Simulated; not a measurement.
## HfSi2: convergence and level of theory in optics

Settings are changed, step by step, from a base run on HfSi2.

Main program and level: unnamed code; DFT, PBE, plane-wave PAW, default files, scalar-relativistic, independent-particle optical response without local fields.

### 1. Set-up

It takes space group Cmcm (No. 63, orthorhombic). Conventional cell: a = 3.672 Å, b = 14.570 Å, c = 3.641 Å, α = 90.00°, β = 90.00°, γ = 90.00°. Nearest to Hf lie 10 Si at 2.67 to 3.02 Å. Nearest to Si lie 4 Si at 2.59 Å and 4 Hf at 2.78 to 2.79 Å. Si has 2 Si at 2.50 Å and 6 Hf at 2.67 to 3.02 Å nearest. Farther neighbours are not listed.

Coordinates:

```cif
data_structure
_symmetry_space_group_name_H-M 'Cmcm'
_symmetry_Int_Tables_number 63
_cell_length_a 3.6720
_cell_length_b 14.5700
_cell_length_c 3.6410
_cell_angle_alpha 90.000
_cell_angle_beta 90.000
_cell_angle_gamma 90.000
_cell_volume 194.80
loop_
_atom_site_label
_atom_site_type_symbol
_atom_site_symmetry_multiplicity
_atom_site_Wyckoff_symbol
_atom_site_fract_x
_atom_site_fract_y
_atom_site_fract_z
_atom_site_occupancy
Hf1 Hf 4 c 0.50000 0.39400 0.75000 1
Si1 Si 4 c 0.00000 0.25000 0.75000 1
Si2 Si 4 c 0.50000 0.05900 0.75000 1
```

### 2. Spectrum

With the density converged, the vertical transitions are summed over the zone.

Contents of input.yaml:

```yaml
crystal:
  lattice:
    - [1.836, -7.285, 0.0]
    - [1.836, 7.285, 0.0]
    - [0.0, 0.0, 3.641]
  atoms:
    - { symbol: Hf, position: [0.106, 0.894, 0.25] }
    - { symbol: Hf, position: [0.894, 0.106, 0.75] }
    - { symbol: Si, position: [0.75, 0.25, 0.25] }
    - { symbol: Si, position: [0.25, 0.75, 0.75] }
    - { symbol: Si, position: [0.441, 0.559, 0.25] }
    - { symbol: Si, position: [0.559, 0.441, 0.75] }
kpoints:
  mp_grid: { grid: [6, 6, 6] }
scf:
  occupations: { method: fermi_dirac, width: 0.05 }
hamiltonian:
  xc: pbe
  pseudopotentials: { kind: paw }
output:
  optics:
    e_range: [0, 20]
    de: 0.05
    sigma: 0.15
    drude_damping: 0.1
    nscf_kmesh: { grid: [6, 6, 6] }
    bands: { spectra_wanted_up_to: 20 }
```

On the command line:

```bash
$ dft run input.yaml --threads 4 --pin off --max-ram 8192MiB --backend cpu --events-out ev --progress --plain --runs-dir out
```

Numbers of over 12 decimals in the logs are rounded to 6 here.

What it wrote:

```text
[...]
Crystal: 6 atoms, lattice volume = 97.399 Å³
Basis set: ecut = 420 eV, 1915 PW (Γ), FFT grids on a1+a2, a2, a3
Bands: 41, of which v1, the nominal top of the filled ones, is band 34 counted from 1 (33 counted from 0)
[...]
Space group: Cmcm (ITA 63), of the structure as read, at distance tolerance 4.6e-5 Å
k-points: 52 of 216
[...]
SCF 1 converged in 10 iterations: F = -33989.283436 eV  dr2 = 6.94e-12
[...]
SCF converged after 10 iterations
Free energy (F): -33989.283436 eV
[...]
Fermi energy:    15.694421 eV
[...]
(head of the table of spectra)
# intraband_term = drude
# n_periodic_directions = 3
# eps1_interband_at_0(xx yy zz xy xz yz) = 149.722125 81.210940 96.433138 0.000000 0.000000 0.000000
# eps1_interband_at_0_completed(xx yy zz) = 149.762248 81.251342 96.473932
# k_sum = mesh_cells
# eps2_relative_error = 0.0007
# drude_weight_relative_error = 0.0020
# eps1_interband_at_0_relative_error = 0.0168
# f_sum_interband_n_eff(xx yy zz) = 37.196330 37.828146 37.055770
# f_sum_interband_n_eff_momentum_only(xx yy zz) = 35.557577 36.378636 35.468034
# fermi_ev = 15.639704
# fermi_mp_grid = 6 6 6
# fermi_mp_shift = 0 0 0
# occupation_method = fermi_dirac
# smearing_width_ev = 5e-2
# drude_damping_ev = 1e-1
# drude_plasma_energy_squared_ev2(xx yy zz xy xz yz) = 17.775237 7.060191 19.493883 0.000000 0.000000 0.000000
# drude_plasma_energy_ev(xx yy zz) = 4.216069 2.657102 4.415188
# f_sum_intraband_n_eff(xx yy zz) = 1.255607 0.498718 1.377009
# f_sum_n_eff(xx yy zz) = 38.451937 38.326864 38.432779 of n_electrons = 68.000000
```

Run time: 6.7 min. Hardware: 4 threads of Arm Neoverse V1, shared host; peak memory 2 GiB; 24 min of CPU time.

Numbers from this step:

```
main peak of the optical conductivity above 1 eV, first axis : 4.992 eV
Drude plasma energy, first axis                              : 4.216 eV
bands summed                                                 : 93
spectra valid up to                                          : 28.24 eV
program's estimate of the k-sum error in Im epsilon          : 0.07 %
electrons in the f-sum                                       : 38.45
```

The Im ε has structure finer than the step of the table below, so its rows give means over 0.5 eV, whole bins alone (the curve runs from 0.3 to 20 eV). Peaks (eV: height): E ∥ x 1.90: 29.4, 3.60: 22.3; E ∥ y 2.50: 34.2; E ∥ z 3.35: 26.1.

Im ε against photon energy; means over each step:

```
photon energy (eV)  E ∥ x  E ∥ y  E ∥ z
               1.0   41.3   30.2   26.4
               1.5   24.3   26.3   25.2
               2.0   27.2   28.7   24.4
               2.5   20.3   33.5   20.9
               3.0   18.5   28.5   23.1
               3.5   21.6   21.4   25.1
               4.0   19.5   16.8   23.8
               4.5   17.0   15.5   19.7
               5.0   16.6   15.3   15.8
               5.5   12.3   11.6   12.2
               6.0   9.95   9.74   9.91
               6.5   8.14   8.40   7.77
               7.0   5.99   7.83   6.07
               7.5   4.74   5.49   4.53
               8.0   3.72   4.36   3.44
               8.5   2.95   3.11   2.61
               9.0   2.49   2.31   2.17
               9.5   2.14   1.85   1.74
              10.0   1.69   1.44   1.28
              10.5   1.37   1.16   1.14
              11.0   1.07  0.903  0.974
              11.5  0.862  0.806  0.830
              12.0  0.696  0.664  0.682
              12.5  0.618  0.577  0.604
              13.0  0.604  0.484  0.559
              13.5  0.539  0.401  0.490
              14.0  0.445  0.388  0.435
              14.5  0.395  0.366  0.386
              15.0  0.376  0.373  0.377
              15.5  0.393  0.391  0.404
              16.0  0.332  0.335  0.374
              16.5  0.303  0.310  0.349
              17.0  0.272  0.269  0.302
              17.5  0.217  0.215  0.242
              18.0  0.190  0.190  0.221
              18.5  0.170  0.186  0.213
              19.0  0.158  0.164  0.192
              19.5  0.147  0.134  0.171
```

### 3. Functional LDA

Another local or semilocal functional on the same cell shows how much of the result is the choice of functional.

This step: DFT, LDA, plane-wave PAW, default files, scalar-relativistic, independent-particle optical response without local fields.

input.yaml, as its differences from that of step 2:

```diff
@@ -17,3 +17,3 @@
 hamiltonian:
-  xc: pbe
+  xc: lda
   pseudopotentials: { kind: paw }
```

What it wrote:

```text
[...]
Crystal: 6 atoms, lattice volume = 97.399 Å³
Basis set: ecut = 420 eV, 1915 PW (Γ), FFT grids on a1+a2, a2, a3
Bands: 41, of which v1, the nominal top of the filled ones, is band 34 counted from 1 (33 counted from 0)
[...]
k-points: 52 of 216
[...]
SCF 1 converged in 10 iterations: F = -33392.192520 eV  dr2 = 3.96e-12
[...]
SCF converged after 10 iterations
Free energy (F): -33392.192520 eV
[...]
Fermi energy:    15.402239 eV
[...]
(head of the table of spectra)
# intraband_term = drude
# n_periodic_directions = 3
[...]
# eps1_interband_at_0_completed(xx yy zz) = 149.838085 81.230812 95.342800
# k_sum = mesh_cells
# eps2_relative_error = 0.0009
# drude_weight_relative_error = 0.0021
# eps1_interband_at_0_relative_error = 0.0212
# f_sum_interband_n_eff(xx yy zz) = 37.122037 37.743411 36.997379
# f_sum_interband_n_eff_momentum_only(xx yy zz) = 35.621462 36.433822 35.549244
# fermi_ev = 15.349079
# fermi_mp_grid = 6 6 6
# fermi_mp_shift = 0 0 0
# occupation_method = fermi_dirac
# smearing_width_ev = 5e-2
# drude_damping_ev = 1e-1
[...]
# drude_plasma_energy_ev(xx yy zz) = 4.195352 2.655182 4.365947
# f_sum_intraband_n_eff(xx yy zz) = 1.243297 0.497997 1.346465
# f_sum_n_eff(xx yy zz) = 38.365335 38.241409 38.343844 of n_electrons = 68.000000
```

The job ended after 6.5 min (4 threads; peak memory 2 GiB; 25 min of CPU time).

This step gave:

- main peak of the optical conductivity above 1 eV, first axis: 4.936 eV
- Drude plasma energy, first axis: 4.195 eV
- spectra valid up to: 28.18 eV
- program's estimate of the k-sum error in Im epsilon: 0.09 %
- electrons in the f-sum: 38.37

The Im ε, E ∥ x has structure finer than the step of the table below, so its rows give means over 0.5 eV, whole bins alone (the curve runs from 0.3 to 20 eV). Peaks (eV: height): base run 1.90: 29.4, 3.60: 22.3; functional LDA 1.90: 29.4, 3.50: 22.6.

The runs together, line E ∥ x. Im ε, E ∥ x against photon energy; means over each step:

```
photon energy (eV)  base run  functional LDA
               1.0      41.3            40.8
               1.5      24.3            23.9
               2.0      27.2            27.3
               2.5      20.3            20.6
               3.0      18.5            19.2
               3.5      21.6            22.0
               4.0      19.5            19.6
               4.5      17.0            17.6
               5.0      16.6            16.8
               5.5      12.3            12.3
               6.0      9.95            10.1
               6.5      8.14            7.97
               7.0      5.99            5.85
               7.5      4.74            4.64
               8.0      3.72            3.53
               8.5      2.95            2.84
               9.0      2.49            2.41
               9.5      2.14            2.06
              10.0      1.69            1.64
              10.5      1.37            1.31
              11.0      1.07            1.06
              11.5     0.862           0.828
              12.0     0.696           0.660
              12.5     0.618           0.612
              13.0     0.604           0.606
              13.5     0.539           0.506
              14.0     0.445           0.444
              14.5     0.395           0.393
              15.0     0.376           0.383
              15.5     0.393           0.396
              16.0     0.332           0.328
              16.5     0.303           0.302
              17.0     0.272           0.262
              17.5     0.217           0.214
              18.0     0.190           0.188
              18.5     0.170           0.168
              19.0     0.158           0.156
              19.5     0.147           0.146
```

The conductivity's main peak above 1 eV goes from 4.99 to 4.94 eV and the Drude plasma energy along the first axis goes from 4.22 to 4.20 eV, at about the same cost.

### 4. Spin-orbit coupling

Does spin-orbit coupling matter here? It needs spinor wave functions, so it costs several times more.

This step: DFT, PBE, plane-wave PAW, default files, with spin-orbit coupling, independent-particle optical response without local fields.

input.yaml, as its differences from that of step 3:

```diff
@@ -17,4 +17,7 @@
 hamiltonian:
-  xc: lda
-  pseudopotentials: { kind: paw }
+  xc: pbe
+  pseudopotentials: { kind: paw_fr }
+magnetization:
+  noncollinear: true
+  spin_orbit: true
 output:
```

What it wrote:

```text
basis.fft_grid_basis auto: the FFT boxes are laid along the combinations [[1, 1, 0], [0, 1, 0], [0, 0, 1]] of the cell's own vectors, 3.672, 7.513 and 3.641 Å long. The dense box has 25×54×25 points. Along the cell's own vectors, as sized, it would have 54×54×25, 2.16 times as many. Of the 8 symmetry operations that the crystal satisfies within crystal.symmetry.tolerance (time reversal apart; of a slab, those that ke [...]
Engine: dft, aarch64-unknown-linux-gnu
Pseudopotentials: kind: paw_fr
Pseudopotential: Hf, paw_fr, valence charge 26, recommended cutoff 420 eV (normal), Hf.paw#standard-fr
Pseudopotential: Si, paw_fr, valence charge 4, recommended cutoff 420 eV (normal), Si.paw#standard-fr
Functional definition: PBE
  parameter kappa = 0.804
  parameter beta = 0.066725
  exchange = pbe_x(kappa = kappa, mu = beta*pi^2/3)
  correlation = pbe_c(beta = beta)
non-collinear run that drives no moment, with spin-orbit: no starting moment large enough to seed its density (crystal.atoms[].spin), no starting occupations that ask for one, no magnetisation constraint and no magnetic field, so the semilocal B_xc is pinned to zero
Crystal: 6 atoms, lattice volume = 97.399 Å³
Basis set: ecut = 420 eV, 1915 PW (Γ), FFT grids on a1+a2, a2, a3
Bands: 82, of which v1, the nominal top of the filled ones, is band 68 counted from 1 (67 counted from 0)
Symmetry: 8 space group operations + 8 with time reversal
Magnetic group: BNS 63.458 (UNI 556), of the structure as read, at distance tolerance 4.6e-5 Å
k-points: 52 of 216
Projection manifold: j_resolved (fully-relativistic pseudo-atomic orbitals)
Non-local potential: Hf, projectors of the file, l = 0: 3, l = 1: 4, l = 2: 4, l = 3: 6
Non-local potential: Si, projectors of the file, l = 0: 2, l = 1: 4, l = 2: 4
PAW form: soft (Blöchl's): semilocal exchange-correlation on the pseudo side does not see the compensation charge
PAW one-centre angular grid: Hf, 590 points (default); XC on 64 Gauss nodes
PAW one-centre angular grid: Si, 110 points (default); XC on 64 Gauss nodes
Initial density: superposition of atomic densities (chi_scale 0.1, normalization cell, long waves kept (reshape's long-wave potential 0.07 eV rms))
Initial wavefunctions: pseudopotential atomic-orbital guess
Functional: x = pbe(κ = 0.804, μ = 0.219515), c = pbe(β = 0.066725)
SCF iter   1: F=—  HF=-34026.975599 eV  |F-HF|=—  |Δ(HF+E_count)|=         —  Δρ=3.57e-2  dr2=2.20e0  dr2_m=0.00e0 (ungated)  ethr=3.10e-3  |M|=0.00e0 ∫|m|=0.00e0 μB  |m|>n=0.0e0 m-floor=0.0e0 τ_xc=0.0e0  β_m=0.30  ⟨swp⟩=5.9  Hψ=9468  notcnv=0  defer=24
preconditioner: auto → Kerker (q_TF=auto, 2.570 Å⁻¹)  [metal: Δε(μ)=0.038 eV  Ē_g=13.458 eV  σ=0.050 eV  W_gap=0.19  n_scr=30 (ndim 8)  ℏωp=29.1 eV  f_vac=0.000  D(μ)=2.01/eV (n_scr^D=14)]
spin=Noncollinear: Kerker preconditioning applied to the charge; magnetization (m_x, m_y, m_z) channels mix plain (no charge-response kernel on spin).
SCF iter   2: F=—  HF=-34026.810986 eV  |F-HF|=—  |Δ(HF+E_count)|=   1.65e-1  Δρ=2.74e-2  dr2=1.34e0  dr2_m=0.00e0 (ungated)  ethr=3.10e-3  |M|=0.00e0 ∫|m|=0.00e0 μB  |m|>n=0.0e0 m-floor=0.0e0 τ_xc=0.0e0  β_m=0.64  ⟨swp⟩=1.0  Hψ=2496  notcnv=0  defer=36
SCF iter   3: F=—  HF=-34026.559226 eV  |F-HF|=—  |Δ(HF+E_count)|=   2.52e-1  Δρ=3.75e-3  dr2=2.29e-2  dr2_m=0.00e0 (ungated)  ethr=1.98e-3  |M|=0.00e0 ∫|m|=0.00e0 μB  |m|>n=0.0e0 m-floor=0.0e0 τ_xc=0.0e0  β_m=0.82  ⟨swp⟩=2.6  Hψ=2908  notcnv=0  defer=62
SCF iter   4: F=—  HF=-34026.554133 eV  |F-HF|=—  |Δ(HF+E_count)|=   5.09e-3  Δρ=9.75e-4  dr2=1.62e-3  dr2_m=0.00e0 (ungated)  ethr=3.37e-5  |M|=0.00e0 ∫|m|=0.00e0 μB  |m|>n=0.0e0 m-floor=0.0e0 τ_xc=0.0e0  β_m=0.91  ⟨swp⟩=2.2  Hψ=3732  notcnv=0  defer=214
SCF iter   5: F=—  HF=-34026.554740 eV  |F-HF|=—  |Δ(HF+E_count)|=   6.07e-4  Δρ=8.67e-4  dr2=8.54e-4  dr2_m=0.00e0 (ungated)  ethr=2.39e-6  |M|=0.00e0 ∫|m|=0.00e0 μB  |m|>n=0.0e0 m-floor=0.0e0 τ_xc=0.0e0  β_m=0.91  ⟨swp⟩=2.0  Hψ=3796  notcnv=0  defer=214
SCF iter   6: F=—  HF=-34026.553847 eV  |F-HF|=—  |Δ(HF+E_count)|=   8.93e-4  Δρ=2.29e-4  dr2=7.07e-5  dr2_m=0.00e0 (ungated)  ethr=1.26e-6  |M|=0.00e0 ∫|m|=0.00e0 μB  |m|>n=0.0e0 m-floor=0.0e0 τ_xc=0.0e0  β_m=0.96  ⟨swp⟩=2.0  Hψ=3798  notcnv=0  defer=214
SCF iter   7: F=—  HF=-34026.553814 eV  |F-HF|=—  |Δ(HF+E_count)|=   3.33e-5  Δρ=5.36e-5  dr2=3.73e-6  dr2_m=0.00e0 (ungated)  ethr=1.04e-7  |M|=0.00e0 ∫|m|=0.00e0 μB  |m|>n=0.0e0 m-floor=0.0e0 τ_xc=0.0e0  β_m=0.98  ⟨swp⟩=2.0  Hψ=3375  notcnv=0  defer=214
SCF iter   8: F=—  HF=-34026.553710 eV  |F-HF|=—  |Δ(HF+E_count)|=   1.03e-4  Δρ=1.26e-5  dr2=2.78e-7  dr2_m=0.00e0 (ungated)  ethr=5.49e-9  |M|=0.00e0 ∫|m|=0.00e0 μB  |m|>n=0.0e0 m-floor=0.0e0 τ_xc=0.0e0  β_m=0.97  ⟨swp⟩=2.0  Hψ=3329  notcnv=0  defer=214
SCF iter   9: F=—  HF=-34026.553710 eV  |F-HF|=—  |Δ(HF+E_count)|=   3.40e-9  Δρ=3.28e-6  dr2=1.77e-8  dr2_m=0.00e0 (ungated)  ethr=4.10e-10  |M|=0.00e0 ∫|m|=0.00e0 μB  |m|>n=0.0e0 m-floor=0.0e0 τ_xc=0.0e0  β_m=0.99  ⟨swp⟩=2.0  Hψ=3396  notcnv=0  defer=214
SCF iter  10: F=—  HF=-34026.553710 eV  |F-HF|=—  |Δ(HF+E_count)|=   3.30e-9  Δρ=8.16e-7  dr2=1.08e-9  dr2_m=0.00e0 (ungated)  ethr=2.61e-11  |M|=0.00e0 ∫|m|=0.00e0 μB  |m|>n=0.0e0 m-floor=0.0e0 τ_xc=0.0e0  β_m=0.99  ⟨swp⟩=2.0  Hψ=3800  notcnv=0  defer=214
SCF iter  11: F=—  HF=-34026.553710 eV  |F-HF|=—  |Δ(HF+E_count)|=  9.46e-11  Δρ=1.87e-7  dr2=5.80e-11  dr2_m=0.00e0 (ungated)  ethr=1.59e-12  |M|=0.00e0 ∫|m|=0.00e0 μB  |m|>n=0.0e0 m-floor=0.0e0 τ_xc=0.0e0  β_m=1.00  ⟨swp⟩=2.0  Hψ=2407  notcnv=0  defer=214
SCF iter  12: F=-34026.553710 eV  HF=-34026.553710 eV  |F-HF|=7.28e-12  |Δ(HF+E_count)|=  7.28e-12  Δρ=5.31e-8  dr2=3.33e-12  dr2_m=0.00e0 (ungated)  ethr=1.00e-12  |M|=0.00e0 ∫|m|=0.00e0 μB  |m|>n=0.0e0 m-floor=0.0e0 τ_xc=0.0e0  ⟨swp⟩=9.8  Hψ=7544  notcnv=0
SCF 1 converged in 12 iterations: F = -34026.553710 eV  dr2 = 3.33e-12
[...]
NSCF: frozen V_eff on 52 k-points
```

Elapsed: 18 min, on 4 threads; peak memory 5.3 GiB.

The run was cut off at the time limit after its SCF cycle had converged; no result of it is taken.

### 5. Results

| Quantity | Value |
| --- | --- |
| main peak of the optical conductivity above 1 eV, first axis | 4.99 eV |
| Drude plasma energy, first axis | 4.22 eV |

The Drude plasma energy along the first axis changes by under 1 % in “functional LDA”. Along x the bare Drude plasma energy is 4.2 eV; Re ε first rises through zero at 1.33 eV, far lower, because interband transitions screen the carriers. Im ε is 25 there, so the loss peak at that energy is weak. In the base run ε includes the program's bounded estimate of what the bands above those summed add. The carriers' damping of 0.1 eV is typed, not computed; at 0.8 eV the carriers give 6 % of Im ε along the first axis; the rest comes from the sum over bands, which at low energy also holds close bands and the noise of the mesh. Spin-orbit coupling is left out of the base run although heavy atoms are present. The Fermi-Dirac width of 0.05 eV acts as an electron temperature of 580 K in the carriers' term. Besides steps told in other documents, this task had 1 step that ran out of time; those not told in a step above aren't shown.

[Logs are printed without paths, hosts, clocks, repeated set-up lines and the standing remarks that a program may print on its own settings, such as how far it seeks lower states.]

[Hosts, paths, dates, database ids (printed as entryN), source tags and the programs' standing remarks are cut or masked in the printed files.]
